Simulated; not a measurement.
# The (001) face of hcp Mg (6-atom slab): surface electronic structure, part 3 of 3

Aim: the bands that angle-resolved photoemission would see on the (001) face of hcp Mg (6-atom slab), and the vacuum level.

From the literature, measured:
- Work function, clean Mg(0001) work function: 3.84 eV (clean Mg surface, quoted literature value; literature value quoted for comparison; surface orientation of the measured sample not stated explicitly). Quoted in “O adsorption and incipient oxidation of the Mg(0001) surface”, 2003, arxiv:cond-mat/0307038.
- Relaxation, expansion of first interlayer distance relative to bulk spacing: 1.7 % (clean Mg(0001), quoted literature value; literature value quoted for comparison; temperature not stated). Quoted in “O adsorption and incipient oxidation of the Mg(0001) surface”, 2003, arxiv:cond-mat/0307038.

DFT, PBEsol, plane-wave PAW, default files, scalar-relativistic.

So far, work function, upper face (eV): step 3 (relaxing the atoms) 3.77.

## 4. Bands by layer (continued)

Maxima picked by a test of local sharpness, so broad peaks and shoulders can be missing; peaks within 0.45 eV of a curve's cut are left out. Valence peaks, by row:

| photon energy (eV) | binding energy (eV) | height (% of the maximum within 13 eV) | main shell | its share (%) |
| --- | --- | --- | --- | --- |
| 21.2 | 4.65 | 70.82 | Mg 3s | 99.44 |
| 21.2 | 3.9 | 83.88 | Mg 3s | 98.93 |
| 21.2 | 3.05 | 96.82 | Mg 3s | 97.68 |
| 21.2 | 2.05 | 100 | Mg 3s | 94.73 |
| 21.2 | 1.25 | 85.39 | Mg 3s | 87.73 |
| 21.2 | 0.25 | 52.08 | Mg 3s | 66.95 |
| 60 | 4.65 | 64.25 | Mg 3s | 98.5 |
| 60 | 3.9 | 76.51 | Mg 3s | 97.16 |
| 60 | 3.05 | 91.4 | Mg 3s | 94.09 |
| 60 | 2.05 | 100 | Mg 3s | 87.29 |
| 60 | 1.15 | 95.96 | Mg 3s | 69.7 |
| 60 | 0.25 | 72.71 | Mg 3p* | 57.06 |
| 1487 | 4.65 | 73.75 | Mg 3s | 99.84 |
| 1487 | 3.9 | 87.13 | Mg 3s | 99.7 |
| 1487 | 3.05 | 99.29 | Mg 3s | 99.34 |
| 1487 | 2.05 | 100 | Mg 3s | 98.46 |
| 5415 | 4.65 | 74.6 | Mg 3s | 99.96 |
| 5415 | 3.9 | 88.06 | Mg 3s | 99.92 |
| 5415 | 3.05 | 100 | Mg 3s | 99.82 |
| 5415 | 2.05 | 99.97 | Mg 3s | 99.59 |
| 5950 | 4.65 | 74.61 | Mg 3s | 99.96 |
| 5950 | 3.9 | 88.07 | Mg 3s | 99.93 |
| 5950 | 3.05 | 100 | Mg 3s | 99.84 |
| 5950 | 2.05 | 99.95 | Mg 3s | 99.62 |

The planar mean, electrostatic potential oscillates, so the rows of the table below give means over windows of 2.54 Å about each position, cut where the curve ends. Its maxima inside the range that stand out by 2 % of the span (Å: eV): 9.4: 0.970, 11.9: 0.899, 14.5: 1.07, 17.1: 0.899, 19.6: 0.970. Its minima: 8.1: -11.6, 10.6: -11.6, 13.2: -11.8, 15.8: -11.8, 18.4: -11.6, 20.9: -11.6.

From the Fermi level. Table of planar mean, electrostatic potential by z; means over each step:

z (Å), planar mean, electrostatic potential (eV) and a bar from the least value:
```
     1.27        3.8 ##############################
     3.81        3.8 ##############################
     6.35        1.7 ######################
     8.89       -4.0 #
    11.43       -4.2 
    13.97       -4.0 #
    16.51       -4.2 
    19.05       -4.0 #
    21.59       -3.5 ###
    24.13        3.7 ##############################
    26.67        3.8 ##############################
```

The intensity, Mg L2,3 has structure finer than the step of the table below, so its rows give means over 0.25 eV, whole bins alone (the curve runs from -8.57 to 1.43 eV). Peaks (eV: height): -4.675: 73.5, -3.875: 85.0, -3.075: 98.5, -2.075: 95.8.

Shapes are the site's partial DOS without matrix elements, which overweights lines from ligand s bands. Intensity, Mg L2,3 against emission energy less the core level's binding energy, zero at the Fermi level; means over each step:

```csv
emission energy less the core level's binding energy (eV),"intensity, Mg L2,3 (% of the unpolarised maximum)"
-7.50,0.00706
-7.25,0.0297
-7.00,0.918
-6.75,8.29
-6.50,17.6
-6.25,29.1
-6.00,31.2
-5.75,41.4
-5.50,44.0
-5.25,50.6
-5.00,50.7
-4.75,63.9
-4.50,61.4
-4.25,58.1
-4.00,77.9
-3.75,71.6
-3.50,60.9
-3.25,78.1
-3.00,89.1
-2.75,77.8
-2.50,62.8
-2.25,75.3
-2.00,91.7
-1.75,71.1
-1.50,70.7
-1.25,70.4
-1.00,57.7
-0.75,47.1
-0.50,34.6
-0.25,33.1
0.00,21.7
0.25,1.34
0.50,0.0197
0.75,0.00988
1.00,0.00739
```

Sums over each group's atoms; left-over states aren't shared out by site. Site centres, by row:

```csv
group,element,shell,occupied states,centre of occupied part (eV),centre up to the window's top (eV)
layer 1,Mg,3s,1.445,-2.903,-2.156
layer 2,Mg,3s,1.473,-3.227,-2.552
layer 3,Mg,3s,1.464,-3.247,-2.552
other layers,Mg,3s,4.382,-3.127,-2.418
```

Recipe: projected DOS times atomic cross section and asymmetry factor (unpolarised light, 90° from the beam), occupied states only, Fermi edge at 300 K, a Lorentzian width of 0.1 eV growing by 0 eV per eV of binding energy, and a resolution of 0.3 eV. Each atom is damped by exp[−depth/(λ cos θ)], θ = 30° from the normal, λ from the universal curve. Curves are cut 10 eV under the photon energy, above any shell that the free atom's threshold puts out of reach, or at the lower edge of the window: 8.6 eV at 21.2 eV, 8.6 eV at 60 eV, 8.6 eV at 1486.7 eV, 8.6 eV at 5414.7 eV and 8.6 eV at 5950 eV. A star in tables and legends marks shells that hold the states left over by the projection (26.9 % of the filled ones), a stand-in for orbitals that the files don't project on. Matrix elements of the solid and inelastic losses aren't modelled, nor non-dipole terms, which matter above 3 keV.

How the area divides among the shells (%):

```
 shell  21.2 eV  60 eV  1486.7 eV  5414.7 eV  5950 eV
 Mg 3s     93.0   83.2       98.0       99.4     99.5
Mg 3p*      7.0   16.8        2.0        0.6      0.5
```

Cross sections used, in Mb an electron:

| shell | 21.2 eV | 60 eV | 1486.7 eV | 5414.7 eV | 5950 eV |
| --- | --- | --- | --- | --- | --- |
| Mg 3s | 0.12 | 0.058 | 1.8e-4 | 6.3e-6 | 4.8e-6 |
| Mg 3p* | 0.039 | 0.035 | 1.3e-5 | 1.3e-7 | 9.1e-8 |

Regions along c: top from 19.7 to 25.0 Å, middle from 13.2 to 15.8 Å. The middle region lies between layers and holds no atom.

States with weight above 0.08 nearest the zero at K of the zone, within the window kept, -6.7 to 2.7 eV (levels that the program groups as degenerate share a row):

```csv
E (eV),"weight, total","weight, top","weight, middle"
-0.48,1.00,0.05,0.29
-0.47,2.00,0.08,0.59
-0.14,2.00,0.20,0.15
-0.12,1.00,0.15,0.03
0.41,2.00,0.60,0.30
0.49,1.00,0.24,0.24
1.27,1.00,0.25,0.08
1.89,2.00,0.35,0.27
2.33,1.00,0.20,0.18
```

States with weight above 0.08 nearest the zero at Γ of the zone, within the window kept, -6.7 to 2.7 eV (levels that the program groups as degenerate share a row):

| E (eV) | weight, total | weight, top | weight, middle |
| --- | --- | --- | --- |
| -6.74 | 1.00 | 0.04 | 0.30 |
| -6.35 | 1.00 | 0.14 | 0.02 |
| -5.68 | 1.00 | 0.23 | 0.26 |
| -4.82 | 1.00 | 0.24 | 0.07 |
| -3.67 | 1.00 | 0.20 | 0.21 |
| -2.31 | 1.00 | 0.22 | 0.11 |
| -1.12 | 1.00 | 0.23 | 0.12 |
| 0.59 | 1.00 | 0.24 | 0.16 |
| 2.06 | 1.00 | 0.28 | 0.07 |

States with weight above 0.08 nearest the zero at M of the zone, within the window kept, -6.7 to 2.7 eV (levels that the program groups as degenerate share a row):

```csv
E (eV),"weight, total","weight, top","weight, middle"
-2.00,1.00,0.04,0.29
-1.99,1.00,0.04,0.30
-1.64,1.00,0.13,0.04
-1.61,1.00,0.13,0.04
-1.05,1.00,0.26,0.21
-1.00,1.00,0.25,0.22
-0.05,1.00,0.22,0.11
0.04,1.00,0.21,0.09
0.99,1.00,0.20,0.20
1.11,1.00,0.19,0.23
```

The largest force component on a free atom is 0.014 eV/Å, so the atoms are at rest for these settings too. At the Fermi level the DOS is 3.55 states/eV a cell.

## 5. What came out

```
work function : 3.77 eV
```

The Fermi level of the (001) face of hcp Mg (6-atom slab) lies 3.77 eV below the vacuum. These regions are too coarse for a count of the upper face's surface states. Against experiment, the work function is 3.77 eV here and 3.84 eV measured (quoted in “O adsorption and incipient oxidation of the Mg(0001) surface”, 2003, arxiv:cond-mat/0307038), 0.07 eV lower in the calculation. Small or evenly spaced maxima in the DOS and spectra can be ripples of the k-mesh or the slab's few quantum-well levels. The slab's own atoms span 12.9 Å, so bulk bands appear as a few quantum-well levels, and states of the two faces can mix.

What the underlying runs cost (PBEsol, Mg, cutoff 420 eV), all on 4 threads of Arm Neoverse V1, shared host:

| run | atoms | k-mesh | dense mesh | wall time |
| --- | --- | --- | --- | --- |
| SCF, fields at the nuclei and DOS | 2 | 18×18×8 | 18×18×12 | 3.8 s |
| relaxation of atoms | 6 | 12×12×1 | – | 4.4 s |
| SCF, states at listed k-points, fields at the nuclei and DOS | 6 | 12×12×1 | – | 6.6 s |

[Logs are printed without paths, hosts, clocks, repeated set-up lines and the standing remarks that a program may print on its own settings, such as how far it seeks lower states.]

[Hosts, paths, dates, database ids (printed as entryN), source tags and the programs' standing remarks are cut or masked in the printed files.]

[Maps of the electrostatic potential energy from the program leave out the sawtooth potential of an applied field or a dipole correction, so their vacuum need not be flat; work functions include it.]
